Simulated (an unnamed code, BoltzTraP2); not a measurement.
# Carriers in ZnO (zincite)

Wanted: the gap, valleys, effective masses and constant-relaxation-time transport of ZnO (zincite).

Program: the unnamed code. Level of theory: DFT PBE, scalar-relativistic, plane waves, PAW. Results are calculated unless marked as measured.

Experimental background.

“Band structure of ZnO from resonant x-ray emission spectroscopy” (2008, arxiv:0805.4641) quotes from earlier work for ZnO, wurtzite (bulk crystal): band gap (fundamental direct gap at Gamma, experimental literature value) 3.4 eV [Rounded literature value quoted in passing for comparison with theory; sample, method and …].

Report form: the programs' logs are mostly left out.

**1. The structure**

It takes space group P6_3mc (No. 186, hexagonal). Conventional cell: a = 3.249 Å, b = 3.249 Å, c = 5.206 Å, α = 90.00°, β = 90.00°, γ = 120.00°. Nearest to Zn lie 4 O at 1.97 to 1.98 Å. O has 4 Zn at 1.97 to 1.98 Å nearest. Farther neighbours and most contacts between anions are not listed.

**2. A first look on a coarse mesh**

A coarse mesh with broad smearing shows cheaply whether there is a gap and how far the cell is from rest. The later settings follow from it.

Input file input.yaml:

```yaml
crystal:
  lattice:
    - [3.249308, 0.0, 0.0]
    - [-1.624654, 2.813983, 0.0]
    - [0.0, 0.0, 5.205709]
  atoms:
    - { symbol: Zn, position: [0.333333, 0.666667, 0.5] }
    - { symbol: Zn, position: [0.666667, 0.333333, 0.0] }
    - { symbol: O, position: [0.666667, 0.333333, 0.37901] }
    - { symbol: O, position: [0.333333, 0.666667, 0.87901] }
kpoints:
  mp_grid: { grid: [6, 6, 4] }
hamiltonian:
  xc: pbe
scf:
  occupations: { method: gaussian, width: 0.05 }
output:
  forces: true
  stress: true
  eigenvalues: true
```

Started as:

```
$ dft run input.yaml --threads 4 --pin off --max-ram 9216MiB --backend cpu --events-out ev --progress --plain --runs-dir out
```

The job ended after 1.1 s (4 threads of Arm Neoverse V2, shared host; peak memory 0.32 GiB).

A gap read on the k-mesh alone can miss the band edges.

Numbers from this step:

```yaml
free_energy: -7773.6644 eV
pressure: 4.912 GPa
energy_per_atom: -1943.4161 eV
volume_per_atom: 11.90 Å³
vbm_k: 0, 0, 0
cbm_k: 0, 0, 0
gap_on_the_ground_state_mesh: 0.8034 eV
direct_gap_on_the_ground_state_mesh: 0.8034 eV
```

Force by atom:

```
atom  x (eV/Å)  y (eV/Å)  z (eV/Å)    size
 Zn1    0.0000    0.0000   -0.0697  0.0697
 Zn2    0.0000    0.0000   -0.0697  0.0697
  O3    0.0000    0.0000    0.0697  0.0697
  O4    0.0000    0.0000    0.0697  0.0697
```

The cell starts compressed (4.9 GPa), and the mesh shows a gap of 0.80 eV.

**3. Run at the given cell**

The cell keeps its given size, so that the results do not carry the functional's error in volume. The ions relax in it.

input.yaml, the sections that differ from step 2:

```yaml
kpoints:
  mp_grid: { grid: [9, 9, 6] }
scf:
  occupations: { method: gaussian, width: 0.02 }
output:
  forces: true
  stress: true
  eigenvalues: true
  populations: true
  write_density: true
  write_potential: true
  elf: true
  volumetric_format: npy
relax:
  adjacent_minimum: "off"
  f_tol: 0.001
  max_steps: 60
# crystal, hamiltonian: as in step 2
```

The job ended after 6.2 s (4 threads; peak memory 0.4 GiB; 23 s of CPU time).

Step by step:

```
step  energy less that of the first step (eV)  largest force component (eV/Å)
   1                                   0.0000                          0.0698
   2                                  -0.0002                          0.0563
   3                                  -0.0007                          0.0023
   4                                  -0.0007                          0.0024
   5                                  -0.0007                          0.0001
```

The run keeps the 12 symmetry operations that it works with, so distortions that break them were not tested.

The relaxed structure:

```xyz
4
Lattice="3.2493 0.0000 0.0000 -1.6247 2.8140 0.0000 0.0000 0.0000 5.2057" Properties=species:S:1:pos:R:3 pbc="T T T"
Zn    0.0000    1.8760    2.5976
Zn    1.6247    0.9380   -0.0053
O     1.6247    0.9380    1.9783
O     0.0000    1.8760    4.5812
```

Numbers from this step:

- free energy: -7773.6672 eV
- pressure: 4.901 GPa
- energy per atom: -1943.4168 eV
- gap on the ground-state mesh: 0.8035 eV
- direct gap on the ground-state mesh: 0.8035 eV

Electrostatic potential energy in the ac plane at fractional y = 0.333, with atoms of Zn and O within 0.2 Å of it. With pseudopotentials it is smooth inside the atoms' cores, unlike the true potential.

Values in eV, 22 rows by 14 columns, each cell a mean:
```
  7  10  10  10   8   3 -11 -23 -31 -35 -34 -28 -18  -4
  8  10  10  10   9   5  -5 -17 -24 -28 -27 -21 -12   1
  9  10  11  11  10   8   3  -6 -14 -18 -16 -11  -1   6
 10  11  11  11  11  10   8   4   0  -3  -2   2   6   9
 11  11  11  11  11  11  10   9   8   7   8   8   9  10
 11  11  11  11  11  11  11  10  10  10  10  10  11  11
 10  10  10  10  10  11  11  11  11  11  11  11  11  11
  9   8   8   8   9  10  11  11  11  11  11  11  11  10
  8   6   5   6   7   9  10  11  11  11  11  11  11   9
  7   3   1   1   4   8   9  10  10   9  10  10  10   9
  6   2  -1   0   3   7   9   6  -1  -7  -5   3   8   8
  7   3   1   1   4   7   6  -6 -21 -29 -26 -14   2   8
  7   6   4   5   7   8   2 -17 -33 -36 -35 -26  -7   7
  9   9   8   8   9   9   2 -20 -34 -36 -36 -29  -9   8
 10  10  10  10  10  10   6 -12 -28 -33 -32 -21  -2   9
 11  11  11  11  11  11   9   2 -11 -19 -16  -5   7  10
 11  11  11  11  11  11  10   8   5   2   3   7   9  11
 11  11  11  11  11  10   9   7   3   1   2   5   8   9
  9  11  11  11  10   8   4  -3 -11 -15 -13  -8   1   7
  8  10  11  11   9   6  -4 -15 -23 -26 -25 -19 -10   2
  8  10  11  10   9   3 -10 -22 -30 -34 -33 -27 -17  -3
  7  10  11  10   8   1 -13 -25 -34 -36 -35 -30 -20  -6
```
Columns run along a (3.2 Å; values clipped at the 3rd and 97th percentile), rows up along c (5.2 Å). Atoms in or near the plane, at fractional coordinates: Zn at (0.67, 0.00), O at (0.67, 0.38).

Valence density in the ac plane at fractional y = 0.333, with atoms of Zn and O within 0.2 Å of it. It is the smooth field of the valence electrons, not physical close to the nuclei.

Ten steps, logarithmic in the rise over the least value, from '_' (0 e/Å³) to '@' (40 e/Å³):
```
................--++##@@%%##==::..
................::--++****++--::..
..................::--==----::....
__..........____......::::....____
____......__________......________
__________________________________
__________________________________
__________________________________
__________________________________
__________________________________
__________________________________
____......________..........______
__..........__......::::::::....__
................::::--====--::....
................::==++++++==--::..
..__________..::--==++****++==::..
..__________..::--==++****++==::..
____________....--==++**++++==::..
______________..::--==++====--::..
________________..::------::::..__
________________....::::::....____
__________________............____
________________......::::....____
________________..::--------::..__
______________..::--++****++--....
______________..--++##@@%%##==::..
____________....--**%%@@@@##++::..
```
Columns run along a (3.2 Å), rows up along c (5.2 Å). Atoms in or near the plane, at fractional coordinates: Zn at (0.67, 0.00), O at (0.67, 0.38).

ELF in the ac plane at fractional y = 0.333, with atoms of Zn and O within 0.2 Å of it. It is the smooth field of the valence electrons, not physical close to the nuclei.

Values, 22 rows by 14 columns, each cell a mean:
```
0.20 0.38 0.48 0.45 0.30 0.16 0.13 0.06 0.01 0.00 0.00 0.03 0.10 0.14
0.27 0.47 0.56 0.54 0.39 0.20 0.14 0.11 0.05 0.03 0.04 0.08 0.13 0.14
0.33 0.51 0.57 0.55 0.44 0.24 0.15 0.15 0.14 0.13 0.13 0.15 0.14 0.15
0.33 0.47 0.53 0.51 0.42 0.25 0.15 0.14 0.16 0.18 0.18 0.15 0.13 0.17
0.26 0.36 0.41 0.39 0.32 0.20 0.13 0.10 0.11 0.13 0.12 0.11 0.10 0.14
0.15 0.21 0.24 0.23 0.19 0.12 0.08 0.06 0.06 0.06 0.06 0.06 0.06 0.09
0.09 0.12 0.13 0.13 0.11 0.08 0.06 0.04 0.04 0.04 0.04 0.04 0.05 0.06
0.09 0.11 0.12 0.12 0.10 0.08 0.07 0.07 0.08 0.10 0.09 0.08 0.07 0.07
0.11 0.14 0.16 0.15 0.13 0.11 0.13 0.20 0.27 0.32 0.30 0.24 0.16 0.11
0.13 0.16 0.18 0.17 0.15 0.15 0.27 0.46 0.59 0.65 0.63 0.54 0.37 0.19
0.14 0.15 0.17 0.16 0.15 0.21 0.44 0.67 0.77 0.78 0.78 0.74 0.58 0.30
0.17 0.14 0.15 0.15 0.15 0.30 0.60 0.78 0.79 0.73 0.75 0.80 0.73 0.45
0.21 0.13 0.13 0.13 0.17 0.39 0.70 0.80 0.68 0.48 0.56 0.76 0.79 0.58
0.27 0.12 0.10 0.11 0.19 0.46 0.73 0.79 0.62 0.36 0.47 0.72 0.79 0.64
0.28 0.12 0.08 0.09 0.18 0.45 0.70 0.79 0.75 0.64 0.68 0.78 0.77 0.60
0.22 0.09 0.06 0.07 0.15 0.36 0.59 0.75 0.80 0.81 0.81 0.78 0.69 0.49
0.13 0.06 0.04 0.05 0.09 0.22 0.38 0.53 0.62 0.67 0.65 0.58 0.46 0.30
0.08 0.05 0.03 0.04 0.06 0.12 0.16 0.20 0.23 0.25 0.24 0.22 0.19 0.14
0.09 0.06 0.05 0.05 0.07 0.10 0.13 0.14 0.13 0.12 0.12 0.14 0.14 0.12
0.11 0.10 0.10 0.10 0.10 0.13 0.15 0.12 0.07 0.04 0.05 0.09 0.15 0.15
0.13 0.15 0.19 0.18 0.14 0.14 0.15 0.08 0.02 0.00 0.01 0.04 0.12 0.15
0.15 0.24 0.32 0.30 0.20 0.15 0.13 0.05 0.01 0.00 0.00 0.02 0.09 0.15
```
Columns run along a (3.2 Å), rows up along c (5.2 Å). Atoms in or near the plane, at fractional coordinates: Zn at (0.67, 0.00), O at (0.67, 0.38).

**4. Bands over the whole zone**

A mesh of 24×24×12 points at fixed density shows where the extrema lie and feeds the interpolation.

Input file input.yaml:

```yaml
crystal:
  lattice:
    - [3.2493078425, 0.0, 0.0]
    - [-1.6246539213, 2.8139831364, 0.0]
    - [0.0, 0.0, 5.205709]
  atoms:
    - { symbol: Zn, position: [0.3333333333, 0.6666666667, 0.4989844651] }
    - { symbol: Zn, position: [0.6666666667, 0.3333333333, -0.0010155349] }
    - { symbol: O, position: [0.6666666667, 0.3333333333, 0.3800255349] }
    - { symbol: O, position: [0.3333333333, 0.6666666667, 0.8800255349] }
kpoints:
  mp_grid: { grid: [9, 9, 6] }
  band_path:
    path:
      - [[0.0, 0.0, 0.0], [0.5, 0.0, 0.0], [0.33333333, 0.33333333, 0.0], [0.0, 0.0, 0.0], [0.0, 0.0, 0.5], [0.5, 0.0, 0.5], [0.33333333, 0.33333333, 0.5], [0.0, 0.0, 0.5]]
      - [[0.5, 0.0, 0.5], [0.5, 0.0, 0.0]]
      - [[0.33333333, 0.33333333, 0.5], [0.33333333, 0.33333333, 0.0]]
    npoints: 8
hamiltonian:
  xc: pbe
scf:
  occupations: { method: gaussian, width: 0.01 }
  n_extra_bands: 10
output:
  eigenvalues: true
  boltztrap: { nscf_kmesh: [24, 24, 12] }
checkpoint:
  read: start.run
  write: ck
  compress: false
  write_wavefunctions: false
  write_every: 100000
```

Wall time 12 s (4 threads); peak memory 0.48 GiB.

This step gave:

```yaml
free_energy: -7773.6673 eV
gap_on_the_ground_state_mesh: 0.8036 eV
direct_gap_on_the_ground_state_mesh: 0.8036 eV
```

The electronic bands at the labelled points (eV, zero at the Fermi level of the run; v1 is the highest filled band, c1 the lowest empty one):

```
    point     v4     v3     v2     v1    c1    c2
        Γ  -1.20  -0.49  -0.40  -0.40  0.40  4.82
  halfway  -2.12  -1.90  -0.91  -0.80  2.87  6.63
        M  -3.22  -2.67  -1.67  -1.25  5.39  6.47
  halfway  -3.57  -2.78  -1.93  -1.61  6.06  7.07
        K  -3.93  -2.31  -2.31  -2.14  7.29  7.29
  halfway  -2.69  -2.12  -1.06  -1.02  3.44  7.03
        Γ  -1.20  -0.49  -0.40  -0.40  0.40  4.82
  halfway  -1.08  -1.08  -0.52  -0.52  1.54  4.31
        A  -0.79  -0.79  -0.79  -0.79  3.07  3.07
  halfway  -1.70  -1.70  -1.34  -1.34  4.39  4.39
        L  -1.92  -1.92  -1.75  -1.75  5.34  5.34
  halfway  -2.54  -2.54  -1.65  -1.65  6.11  6.11
        H  -3.10  -3.10  -1.62  -1.62  7.62  7.62
  halfway  -1.79  -1.79  -1.60  -1.60  4.78  4.78
        A  -0.79  -0.79  -0.79  -0.79  3.07  3.07
jump to L  -1.92  -1.92  -1.75  -1.75  5.34  5.34
  halfway  -2.63  -2.44  -1.52  -1.44  5.11  6.12
        M  -3.22  -2.67  -1.67  -1.25  5.39  6.47
jump to H  -3.10  -3.10  -1.62  -1.62  7.62  7.62
  halfway  -3.81  -2.43  -1.96  -1.96  7.39  7.39
        K  -3.93  -2.31  -2.31  -2.14  7.29  7.29
```

On this path the gap is direct, 0.80 eV, with the valence top at Γ and the conduction bottom at Γ.

**5. Effective masses**

The curvature is taken from levels at small steps around each extremum, in 13 directions and at two step lengths.

input.yaml, the sections that differ from step 4:

```yaml
kpoints:
  mp_grid: { grid: [9, 9, 6] }
output:
  eigenvalues: true
  eigenstates:
    kpoints:
      - [0.0, 0.0, 0.0]
      - [0.004137147, -0.002068574, 0.0]
      - [0.0, 0.003582875, 0.0]
      - [0.0, 0.0, 0.006628115]
      - [0.002925405, 0.001070772, 0.0]
      - [0.002925405, -0.003996177, 0.0]
      - [0.002925405, -0.001462702, 0.004686785]
      - [0.002925405, -0.001462702, -0.004686785]
      [... 98 more points cut here ...]
# crystal, hamiltonian, scf, checkpoint: as in step 4
```

Elapsed: 4.4 s, on 4 threads; peak memory 0.37 GiB; 15 s of CPU time.

This step gave:

```
gap                             : 0.8036 eV
least direct gap at the extrema : 0.8036 eV
```

Principal masses from central differences at 0.008 and 0.03 1/Å; none where several bands meet, where no mass tensor could be fitted or where the gap at the point is too small for a parabola. Band extrema:

```
      band  point  k1  k2  k3  valleys in the zone  degeneracy  E - E_VBM (eV)  direct gap there (eV)  m1 (m_e)  m2 (m_e)  m3 (m_e)  DOS mass of one valley (m_e)  conductivity mass (m_e)  non-parabolicity (1/eV)
conduction      Γ   0   0   0                    1           1          0.8036                 0.8036     0.145     0.145     0.148                         0.146                    0.146                        -
   valence      Γ   0   0   0                    1           2               0                 0.8036         -         -         -                             -                        -                        -
```

Cartesian directions of the cell. Directional masses, by row:

```
      band  point  branch from the edge  offset from the edge (eV)  m along 100 (m_e)  m along 010 (m_e)  m along 001 (m_e)  m along 110 (m_e)  m along 101 (m_e)  m along 011 (m_e)  m along 111 (m_e)
conduction      Γ                     1                          0              0.145              0.145              0.148              0.145              0.146              0.146              0.146
   valence      Γ                     1                          0               2.21               2.19               2.92               2.18               2.49               2.49               2.25
   valence      Γ                     2                          0              0.161              0.161               2.92              0.161              0.307              0.307              0.236
   valence      Γ                     3                     0.0877               2.24               2.24              0.163               2.24              0.304              0.304              0.429
```

The band alignment (eV, zero at the valence-band maximum):

```
              energy (eV)
conduction Γ         0.80
   valence Γ         0.00
   valence Γ         0.00
   valence Γ        -0.09
```

The refined gap is 0.804 eV, within a few meV of the value on the ground-state mesh.

[end of part 1 of 3]

[Launcher and loader lines and one remark on files are left out of these logs.]

[Logs are printed without paths, hosts, clocks, repeated set-up lines and the standing remarks that a program may print on its own settings, such as how far it seeks lower states.]

[Hosts, paths, dates, database ids (printed as entryN), source tags and the programs' standing remarks are cut or masked in the printed files.]
